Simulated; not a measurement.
# BP (F-43m): Ca_B, q = −1

How does the lattice of BP (F-43m) respond to Ca_B at charge −1, and which states lie at the filling edge? The model is a cell of 54 host atoms with 1 B taken out and 1 Ca put in.

Method: plane-wave PAW DFT, r2SCAN; relaxation and single points of a defect supercell at fixed charge in a uniform background.

### Step 1. The starting structure

The cell holds 54 atoms: 26 B, 27 P and 1 Ca. Its edges and angles: a = 9.623 Å, b = 9.623 Å, c = 9.623 Å, α = 60.0°, β = 60.0°, γ = 60.0°. It derives from BP (space group F-43m). Nearest the centre at fractional (0.667, 0.333, 0.667): Ca47 at 0.00 Å, P22 at 1.96 Å, P40 at 1.96 Å, P24 at 1.96 Å, P28 at 1.96 Å, B41 at 3.21 Å, B35 at 3.21 Å, B29 at 3.21 Å. The cell carries charge −1.

Screening for the image-charge correction: ε∞ = 9.31, ε0 = 9.42, computed on the host (DFPT, PBEsol, on the r2SCAN cell), and a cell off the functional's own equilibrium shifts the ionic part.

The cell's shortest repeat is 9.6 Å.

### Step 2. Relaxing the atoms, r2SCAN

Each atom starts 0.05 Å or so off its site in a random direction: a symmetric start keeps its symmetry, and would miss off-centre moves and Jahn–Teller distortions. Forces are taken on a 2×2×2 shifted mesh. The cell holds 1 electron more than the neutral one, with a uniform background that keeps it neutral on the whole.

The input, qm1.relax/input.yaml:

```yaml
crystal:
  lattice:
    - [0.0, 6.80455623, 6.80455623]
    - [6.80455623, 0.0, 6.80455623]
    - [6.80455623, 6.80455623, 0.0]
  atoms:
    - { symbol: B, position: [0.0, 0.0, 0.0] }
    - { symbol: P, position: [0.25, 0.25, 0.25] }
    - { symbol: B, position: [0.0, 0.0, 0.33333333] }
    - { symbol: P, position: [0.25, 0.25, 0.58333333] }
    - { symbol: B, position: [0.0, 0.0, 0.66666667] }
    - { symbol: P, position: [0.25, 0.25, 0.91666667] }
    - { symbol: B, position: [0.0, 0.33333333, 0.0] }
    - { symbol: P, position: [0.25, 0.58333333, 0.25] }
    - { symbol: B, position: [0.0, 0.33333333, 0.33333333] }
    - { symbol: P, position: [0.25, 0.58333333, 0.58333333] }
    - { symbol: B, position: [0.0, 0.33333333, 0.66666667] }
    - { symbol: P, position: [0.25, 0.58333333, 0.91666667] }
    - { symbol: B, position: [0.0, 0.66666667, 0.0] }
    - { symbol: P, position: [0.25, 0.91666667, 0.25] }
    - { symbol: B, position: [0.0, 0.66666667, 0.33333333] }
    - { symbol: P, position: [0.25, 0.91666667, 0.58333333] }
    - { symbol: B, position: [0.0, 0.66666667, 0.66666667] }
    - { symbol: P, position: [0.25, 0.91666667, 0.91666667] }
    - { symbol: B, position: [0.33333333, 0.0, 0.0] }
    - { symbol: P, position: [0.58333333, 0.25, 0.25] }
    - { symbol: B, position: [0.33333333, 0.0, 0.33333333] }
    - { symbol: P, position: [0.58333333, 0.25, 0.58333333] }
    - { symbol: B, position: [0.33333333, 0.0, 0.66666667] }
    - { symbol: P, position: [0.58333333, 0.25, 0.91666667] }
    - { symbol: B, position: [0.33333333, 0.33333333, 0.0] }
    - { symbol: P, position: [0.58333333, 0.58333333, 0.25] }
    - { symbol: B, position: [0.33333333, 0.33333333, 0.33333333] }
    - { symbol: P, position: [0.58333333, 0.58333333, 0.58333333] }
    - { symbol: B, position: [0.33333333, 0.33333333, 0.66666667] }
    - { symbol: P, position: [0.58333333, 0.58333333, 0.91666667] }
    - { symbol: B, position: [0.33333333, 0.66666667, 0.0] }
    - { symbol: P, position: [0.58333333, 0.91666667, 0.25] }
    - { symbol: B, position: [0.33333333, 0.66666667, 0.33333333] }
    - { symbol: P, position: [0.58333333, 0.91666667, 0.58333333] }
    - { symbol: B, position: [0.33333333, 0.66666667, 0.66666667] }
    - { symbol: P, position: [0.58333333, 0.91666667, 0.91666667] }
    - { symbol: B, position: [0.66666667, 0.0, 0.0] }
    - { symbol: P, position: [0.91666667, 0.25, 0.25] }
    - { symbol: B, position: [0.66666667, 0.0, 0.33333333] }
    - { symbol: P, position: [0.91666667, 0.25, 0.58333333] }
    - { symbol: B, position: [0.66666667, 0.0, 0.66666667] }
    - { symbol: P, position: [0.91666667, 0.25, 0.91666667] }
    - { symbol: B, position: [0.66666667, 0.33333333, 0.0] }
    - { symbol: P, position: [0.91666667, 0.58333333, 0.25] }
    - { symbol: B, position: [0.66666667, 0.33333333, 0.33333333] }
    - { symbol: P, position: [0.91666667, 0.58333333, 0.58333333] }
    - { symbol: Ca, position: [0.66666667, 0.33333333, 0.66666667] }
    - { symbol: P, position: [0.91666667, 0.58333333, 0.91666667] }
    - { symbol: B, position: [0.66666667, 0.66666667, 0.0] }
    - { symbol: P, position: [0.91666667, 0.91666667, 0.25] }
    - { symbol: B, position: [0.66666667, 0.66666667, 0.33333333] }
    - { symbol: P, position: [0.91666667, 0.91666667, 0.58333333] }
    - { symbol: B, position: [0.66666667, 0.66666667, 0.66666667] }
    - { symbol: P, position: [0.91666667, 0.91666667, 0.91666667] }
  host:
    repeats: [3, 3, 3]
    atoms:
      - { symbol: B, position: [0.0, 0.0, 0.0] }
      - { symbol: P, position: [0.75, 0.75, 0.75] }
total_charge: -1
basis:
  ecutwfc: 500
  xc_grid: 2
hamiltonian:
  xc: r2scan
  pseudopotentials: { kind: paw, paw: { folder: soft_1 } }
kpoints:
  mp_grid: { grid: [2, 2, 2], shift: [0.5, 0.5, 0.5] }
scf:
  occupations: { method: fixed }
  max_iter: 100
output:
  forces: true
  charged_corrections:
    epsilon: 9.31
    static_epsilon: 9.42
    defect_position: [0.666667, 0.333333, 0.666667]
relax:
  f_tol: 0.02
  max_steps: 80
  random_displacement: { amplitude: 0.05, seed: 8347 }
checkpoint:
  write: "../qm1.relax.run"
  compress: false
  write_wavefunctions: true
  write_every: 100000
```

On the command line:

```
$ dft run input.yaml --threads 4 --pin off --max-ram 7536MiB --backend cpu --events-out ev --progress --plain --runs-dir out
```

Numbers of over 12 decimals in the logs are rounded to 6 here.

The log of the run:

```text
[... repeated set-up lines and file paths are left out, and long positions are rounded to six places ...]
Engine: dft, aarch64-unknown-linux-gnu
Pseudopotentials: kind: paw
Pseudopotential: B, paw, valence charge 3, recommended cutoff 500 eV (meta_gga), soft_1/B.paw
Pseudopotential: P, paw, valence charge 5, recommended cutoff 500 eV (meta_gga), soft_1/P.paw
Pseudopotential: Ca, paw, valence charge 10, recommended cutoff 500 eV (meta_gga), soft_1/Ca.paw
Functional definition: r2SCAN
  parameter k0 = 0.174
  parameter k1 = 0.065
  parameter a1 = 4.9479
  exchange = r2scan_x(k0 = k0, k1 = k1, a1 = a1)
  correlation = r2scan_c
Crystal: 54 atoms, lattice volume = 630.129 Å³
Basis set: ecut = 500 eV, 16049 PW (Γ), exchange–correlation on 144×144×144 points (8 copies of the dense FFT grid, shifted against one another)
Bands: 166, of which v1, the nominal top of the filled ones, is band 112 counted from 1 (111 counted from 0)
Symmetry: 1 space group operations
k-points: 4 of 8 (time reversal used)
Non-local potential: B, projectors of the file, l = 0: 2, l = 1: 2, l = 2: 1
Non-local potential: P, projectors of the file, l = 0: 2, l = 1: 2, l = 2: 1
Non-local potential: Ca, projectors of the file, l = 0: 3, l = 1: 2, l = 2: 2
PAW form: soft (Blöchl's): semilocal exchange-correlation on the pseudo side does not see the compensation charge
PAW frozen core: B, regenerated for the run's functional (the file was generated under x = pbe(κ = 0.804, μ = 0.219515), c = pbe(β = 0.066725))
PAW frozen core: P, regenerated for the run's functional (the file was generated under x = pbe(κ = 0.804, μ = 0.219515), c = pbe(β = 0.066725))
PAW frozen core: Ca, regenerated for the run's functional (the file was generated under x = pbe(κ = 0.804, μ = 0.219515), c = pbe(β = 0.066725))
PAW one-centre angular grid: B, 302 points (default); XC on 223 of its mesh's 2233 points in the sphere
PAW one-centre angular grid: P, 302 points (default); XC on 160 Gauss nodes
PAW one-centre angular grid: Ca, 302 points (default); XC on 160 Gauss nodes
Initial density: superposition of atomic densities (chi_scale 0.1, normalization cell, long waves kept (reshape's long-wave potential 0.14 eV rms))
Initial wavefunctions: pseudopotential atomic-orbital guess
Functional: x = r2scan, c = r2scan; τ floored in thin density (d = 2e-4 eV/Å³)
SCF iter   1: F=—  HF=-26412.692482 eV  |F-HF|=—  |Δ(HF+E_count)|=         —  Δρ=1.10e-1  dr2=2.19e2  dr2_τ=9.19e0  ethr=3.10e-3  ⟨swp⟩=6.0  Hψ=2888  notcnv=0  defer=208
preconditioner: auto → Resta (q_TF=auto, 2.296 Å⁻¹)  ε∞=4.6  [insulator: Δε(μ)=0.047 eV  Ē_g=11.425 eV  n_scr=136 (ndim 8)  ℏωp=21.7 eV  f_vac=0.000  ε∞_Penn≈4.6]
SCF iter   2: F=—  HF=-26392.787796 eV  |F-HF|=—  |Δ(HF+E_count)|=    1.99e1  Δρ=5.54e-2  dr2=3.38e1  dr2_τ=5.06e0  ethr=3.10e-3  ⟨swp⟩=7.0  Hψ=1353  notcnv=0  defer=200
SCF iter   3: F=—  HF=-26388.536042 eV  |F-HF|=—  |Δ(HF+E_count)|=    4.25e0  Δρ=3.13e-2  dr2=5.96e0  dr2_τ=1.09e-1  ethr=3.10e-3  ⟨swp⟩=6.5  Hψ=1581  notcnv=0  defer=207
SCF iter   4: F=—  HF=-26388.079215 eV  |F-HF|=—  |Δ(HF+E_count)|=   4.57e-1  Δρ=9.02e-3  dr2=1.00e0  dr2_τ=1.04e-1  ethr=2.66e-3  ⟨swp⟩=3.0  Hψ=1172  notcnv=0  defer=207
SCF iter   5: F=—  HF=-26387.853628 eV  |F-HF|=—  |Δ(HF+E_count)|=   2.26e-1  Δρ=2.39e-3  dr2=8.11e-2  dr2_τ=2.43e-3  ethr=4.46e-4  ⟨swp⟩=4.5  Hψ=963  notcnv=0  defer=208
SCF iter   6: F=—  HF=-26387.847164 eV  |F-HF|=—  |Δ(HF+E_count)|=   6.46e-3  Δρ=7.26e-4  dr2=4.11e-3  dr2_τ=1.49e-4  ethr=3.62e-5  ⟨swp⟩=4.8  Hψ=1123  notcnv=0  defer=208
SCF iter   7: F=—  HF=-26387.847408 eV  |F-HF|=—  |Δ(HF+E_count)|=   2.44e-4  Δρ=1.32e-4  dr2=1.38e-4  dr2_τ=1.06e-5  ethr=1.84e-6  ⟨swp⟩=3.0  Hψ=1090  notcnv=0  defer=208
SCF iter   8: F=-26387.847419 eV  HF=-26387.847421 eV  |F-HF|=2.35e-6  |Δ(HF+E_count)|=   1.32e-5  Δρ=2.98e-5  dr2=7.16e-6  dr2_τ=5.99e-7  ethr=4.46e-9  ⟨swp⟩=5.0  Hψ=2688  notcnv=0
SCF 1 converged in 8 iterations: F = -26387.847419 eV  dr2 = 7.16e-6
  greatest PAW one-centre occupation: 0.995 electrons in one spin orbital (limit 2), on the Ca atom at site 46 (counted from 0), in its partial waves of l = 0
relax step   1: F+E_penalty+E_count = -26387.84741891 eV  Δ(F+E_penalty+E_count) = +0.000e0 eV  max|allowed force component| = 8.266e0 eV/Å  Δτ_max = 0.0000 Å  (8 SCF iters, dr2 threshold 1.00e-5 eV, accepted)
[... the SCF cycles and remarks between the steps are left out from here to the last step ...]
relax step   2: F+E_penalty+E_count = -26395.05360591 eV  Δ(F+E_penalty+E_count) = -7.206e0 eV  max|allowed force component| = 4.212e0 eV/Å  Δτ_max = 0.1949 Å  (5 SCF iters, dr2 threshold 1.00e-4 eV, accepted)
relax step   3: F+E_penalty+E_count = -26398.08558317 eV  Δ(F+E_penalty+E_count) = -3.032e0 eV  max|allowed force component| = 1.054e0 eV/Å  Δτ_max = 0.1993 Å  (5 SCF iters, dr2 threshold 1.00e-4 eV, accepted)
relax step   4: F+E_penalty+E_count = -26398.53330883 eV  Δ(F+E_penalty+E_count) = -4.477e-1 eV  max|allowed force component| = 6.854e-1 eV/Å  Δτ_max = 0.2000 Å  (5 SCF iters, dr2 threshold 6.97e-5 eV, accepted)
relax step   5: F+E_penalty+E_count = -26398.85199557 eV  Δ(F+E_penalty+E_count) = -3.187e-1 eV  max|allowed force component| = 4.518e-1 eV/Å  Δτ_max = 0.1962 Å  (5 SCF iters, dr2 threshold 2.94e-5 eV, accepted)
relax step   6: F+E_penalty+E_count = -26399.06252070 eV  Δ(F+E_penalty+E_count) = -2.105e-1 eV  max|allowed force component| = 5.479e-1 eV/Å  Δτ_max = 0.1964 Å  (5 SCF iters, dr2 threshold 8.62e-5 eV, accepted)
relax step   7: F+E_penalty+E_count = -26399.18786200 eV  Δ(F+E_penalty+E_count) = -1.253e-1 eV  max|allowed force component| = 2.169e-1 eV/Å  Δτ_max = 0.2000 Å  (5 SCF iters, dr2 threshold 1.00e-4 eV, accepted)
relax step   8: F+E_penalty+E_count = -26399.21935559 eV  Δ(F+E_penalty+E_count) = -3.149e-2 eV  max|allowed force component| = 1.098e-1 eV/Å  Δτ_max = 0.1580 Å  (5 SCF iters, dr2 threshold 7.37e-6 eV, accepted)
relax step   9: F+E_penalty+E_count = -26399.22050137 eV  Δ(F+E_penalty+E_count) = -1.146e-3 eV  max|allowed force component| = 5.810e-2 eV/Å  Δτ_max = 0.0110 Å  (4 SCF iters, dr2 threshold 1.89e-6 eV, accepted)
relax step  10: F+E_penalty+E_count = -26399.22063489 eV  Δ(F+E_penalty+E_count) = -1.335e-4 eV  max|allowed force component| = 2.532e-2 eV/Å  Δτ_max = 0.0048 Å  (4 SCF iters, dr2 threshold 8.66e-7 eV, accepted)
SCF iter   1: F=—  HF=-26399.220915 eV  |F-HF|=—  |Δ(HF+E_count)|=         —  Δρ=6.57e-5  dr2=2.78e-5  dr2_τ=3.52e-5  ethr=9.53e-8  ⟨swp⟩=5.0  Hψ=1351  notcnv=0  defer=208
SCF iter   2: F=—  HF=-26399.220703 eV  |F-HF|=—  |Δ(HF+E_count)|=   2.12e-4  Δρ=3.65e-5  dr2=6.43e-6  dr2_τ=9.88e-8  ethr=1.24e-8  ⟨swp⟩=2.0  Hψ=1144  notcnv=0  defer=207
SCF iter   3: F=—  HF=-26399.220703 eV  |F-HF|=—  |Δ(HF+E_count)|=   4.80e-7  Δρ=5.68e-6  dr2=1.43e-7  dr2_τ=1.33e-8  ethr=2.87e-9  ⟨swp⟩=2.0  Hψ=920  notcnv=0  defer=207
SCF iter   4: F=-26399.220703 eV  HF=-26399.220703 eV  |F-HF|=1.70e-9  |Δ(HF+E_count)|=   3.95e-8  Δρ=1.27e-6  dr2=9.05e-9  dr2_τ=7.51e-10  ethr=4.46e-11  ⟨swp⟩=5.0  Hψ=2039  notcnv=0
SCF 11 converged in 4 iterations: F = -26399.220703 eV  dr2 = 9.05e-9
relax step  11: F+E_penalty+E_count = -26399.22070257 eV  Δ(F+E_penalty+E_count) = -6.768e-5 eV  max|allowed force component| = 2.458e-3 eV/Å  Δτ_max = 0.0013 Å  (4 SCF iters, accepted)
NSCF: frozen V_eff on 4 k-points
the band table was solved once a step of the walk had ended and its energy, with any forces and stress, was formed, with the checks that follow a solve (3959 applications of the Hamiltonian). They found nothing against the state; [...]
iter 1 solved again at ethr=4.04e-12 eV; its pass at ethr=3.10e-3 eV (dr2=9.05e-9 eV) is discarded
SCF iter   1: F=—  HF=-26399.220703 eV  |F-HF|=—  |Δ(HF+E_count)|=         —  Δρ=1.27e-6  dr2=9.06e-9  dr2_τ=7.51e-10  ethr=4.04e-12  ⟨swp⟩=1.0  Hψ=1844  notcnv=0
SCF iter   2: F=-26399.220703 eV  HF=-26399.220703 eV  |F-HF|=1.24e-9  |Δ(HF+E_count)|=   1.77e-9  Δρ=7.88e-7  dr2=3.17e-9  dr2_τ=1.17e-10  ethr=4.04e-12  ⟨swp⟩=3.0  Hψ=1155  notcnv=0
SCF 12 converged in 2 iterations: F = -26399.220703 eV  dr2 = 3.17e-9
NSCF: frozen V_eff on 4 k-points
the band table was solved once a step of the walk had ended and its energy, with any forces and stress, was formed, with the checks that follow a solve (2468 applications of the Hamiltonian). They found nothing against the state; [...]
SCF converged after 2 iterations
Free energy (F): -26399.220703 eV
Harris-Foulkes:  -26399.220703 eV  (|F-HF|=1.24e-9)
Internal energy: -26399.220703 eV  (E = F + TS)
E sigma→0 (E₀):  -26399.220703 eV
Fermi energy:    10.226596 eV
--- Per-component energies (eV) ---
  E_band       = 455.045523
  E_kinetic    = 3517.208864
  E_local      = -2341.593576  (includes V_loc(G=0)·N_el)
  E_nonlocal   = 1138.849427
  E_hartree    = 727.877375
  E_xc         = -2857.966041
  E_vxc        = -3113.102479  (∫ρ·V_xc dr)
  E_paw        = -18226.213356  (= ΣΔE_a)
  E_vpaw       = -346.038961  (= ΣTr[D̂ρ^β])
  E_aug_tail   = 0.000004  (compensation charges beyond the density's cutoff)
  E_vtau       = 143.967529  (kinetic-family band-sum trace: ∫τ·v_τ [+ j·A + Jᵃ·Aᵃ] dr)
  E_ewald      = -8354.230496
  E_core_change = -3.152904  (= ΣΔE_core)
  E_smearing   = -0.000000  (= −TS)
  E_closure    = 0.000000  (closes the sum)
  E_deformation_potential = -16.719529  (in the stress; not in F)
  Σ components = -26399.220703   (vs F -26399.220703, Δ=0.00e0)
--- Forces (eV/Å), atoms counted from 1 ---
  atom   1  B     -0.00018023     0.00005446    -0.00016960
  atom   2  P     -0.00010032     0.00039864     0.00007775
  [... 19 atoms left out ...]
  atom  22  P     -0.00049559     0.00057856    -0.00006248
  [... 1 atom left out ...]
  atom  24  P     -0.00069189     0.00034026    -0.00090525
  atom  25  B     -0.00003098     0.00031803    -0.00001458
  [... 2 atoms left out ...]
  atom  28  P      0.00000297    -0.00016102     0.00129032
  atom  29  B     -0.00013032    -0.00039624    -0.00029465
  [... 5 atoms left out ...]
  atom  35  B      0.00003868    -0.00008284    -0.00075577
  [... 4 atoms left out ...]
  atom  40  P     -0.00132080     0.00106210     0.00047988
  atom  41  B      0.00016654     0.00041989     0.00006011
  [... 3 atoms left out ...]
  atom  45  B     -0.00019797    -0.00051629    -0.00031398
  [... 1 atom left out ...]
  atom  47  Ca     0.00200726    -0.00150550    -0.00255528
  [... 7 atoms left out ...]
  max |Σ_I F_I| component: 5.47e-3 eV/Å
--- Charged-cell corrections in eV (Makov–Payne, q = -1.000 e, ε = 9.420) ---
  F (periodic)     = -26399.220703  (uncorrected; the corrections below are reported, never added to it)
  E_corr1          = +0.257494  (monopole, q²α_M/2εL)
  F Makov-Payne    = -26398.963208  (F + E_corr1; no measured alignment; for a localised charge, not one spread in a band: unchecked)
  no potential alignment in this run, which stands beside a crystal: run the host's input off dft write-host-input, and read the two finished runs by dft place-levels (neither reads a slab, a wire or a sheet, whose cell leaves a vacuum)
--- Band table (eV) ---
  k-point 0: bands = ["-31.3315", "-11.9064", "-11.6921", "-11.6849", [... 158 left out ...] "16.0854", "16.1878", "16.2742", "16.5436"]
  k-point 1: bands = ["-31.3315", "-11.9064", "-11.6922", "-11.6850", [... 158 left out ...] "15.7675", "15.8140", "15.9215", "15.9713"]
  [... further k-points left out ...]
--- Relaxed structure (11 steps of the walk, 11 accepted, 0 SCFs on fresh bases) ---
  F+E_penalty+E_count = -26399.22070257 eV   max|allowed force component| = 2.458e-3 eV/Å
  atoms:
    - { symbol: B, position: [0.001679, 0.003543, -0.003011] }
    - { symbol: P, position: [0.246479, 0.254817, 0.250281] }
    [... 19 atoms left out ...]
    - { symbol: P, position: [0.551800, 0.219446, 0.537277] }
    [... 1 atom left out ...]
    - { symbol: P, position: [0.553388, 0.221037, 1.020113] }
    - { symbol: B, position: [0.327126, 0.337715, 0.003573] }
    [... 2 atoms left out ...]
    - { symbol: P, position: [0.581660, 0.594043, 0.578377] }
    - { symbol: B, position: [0.326627, 0.337413, 0.664160] }
    [... 5 atoms left out ...]
    - { symbol: B, position: [0.334949, 0.672608, 0.662367] }
    [... 4 atoms left out ...]
    - { symbol: P, position: [0.926633, 0.249363, 0.578233] }
    - { symbol: B, position: [0.669742, -0.005785, 0.664150] }
    [... 3 atoms left out ...]
    - { symbol: B, position: [0.674187, 0.341802, 0.321229] }
    [... 1 atom left out ...]
    - { symbol: Ca, position: [0.610125, 0.277186, 0.721023] }
    [... 7 atoms left out ...]
```

Wall time 4.7 min (4 threads of Arm Neoverse V1, shared host); peak memory 3.1 GiB; 18 min of CPU time.

Relaxation path:

```
step  energy less that of the first step (eV)  largest force component (eV/Å)
   1                                   0.0000                          8.2660
   2                                  -7.2062                          4.2120
   3                                 -10.2382                          1.0544
   4                                 -10.6859                          0.6854
   5                                 -11.0046                          0.4518
   6                                 -11.2151                          0.5479
   7                                 -11.3404                          0.2169
   8                                 -11.3719                          0.1098
   9                                 -11.3731                          0.0581
  10                                 -11.3732                          0.0253
  11                                 -11.3733                          0.0025
```

The atoms that moved most (Å, from the sites as typed, ahead of the random displacement, the mean shift of all atoms taken out):

```
atom      dx      dy      dz  length
 P22  -0.520  -0.521  -0.424   0.850
 P24   0.508   0.507  -0.403   0.823
Ca47  -0.011  -0.008  -0.769   0.769
 B43   0.029   0.029   0.115   0.122
 B45  -0.024  -0.024   0.107   0.112
 P20  -0.001  -0.001   0.083   0.083
 P40  -0.038   0.040   0.062   0.083
 P28   0.040  -0.038   0.060   0.081
```

The largest force component ends at 0.0025 eV/Å, within the tolerance of 0.02 eV/Å. The energy fell by 11.37 eV, counted from the randomly displaced start.

Neighbours of Ca47 at the end:

```
atom  distance (Å)
 P22         2.457
 P24         2.458
 P40         2.570
 P28         2.571
 B41         2.767
 B29         2.770
 B37         2.780
 B25         2.782
```

[end of part 1 of 2]

[Logs are printed without paths, hosts, clocks, repeated set-up lines and the standing remarks that a program may print on its own settings, such as how far it seeks lower states.]

[Hosts, paths, dates, database ids (printed as entryN), source tags and the programs' standing remarks are cut or masked in the printed files.]

[A defect's name tells the site on which it was built; relaxed atoms can leave that site.]

[For some hosts the program warned that the k-mesh of the response run may be too coarse for force constants and the static dielectric constant; such warnings are not shown here.]
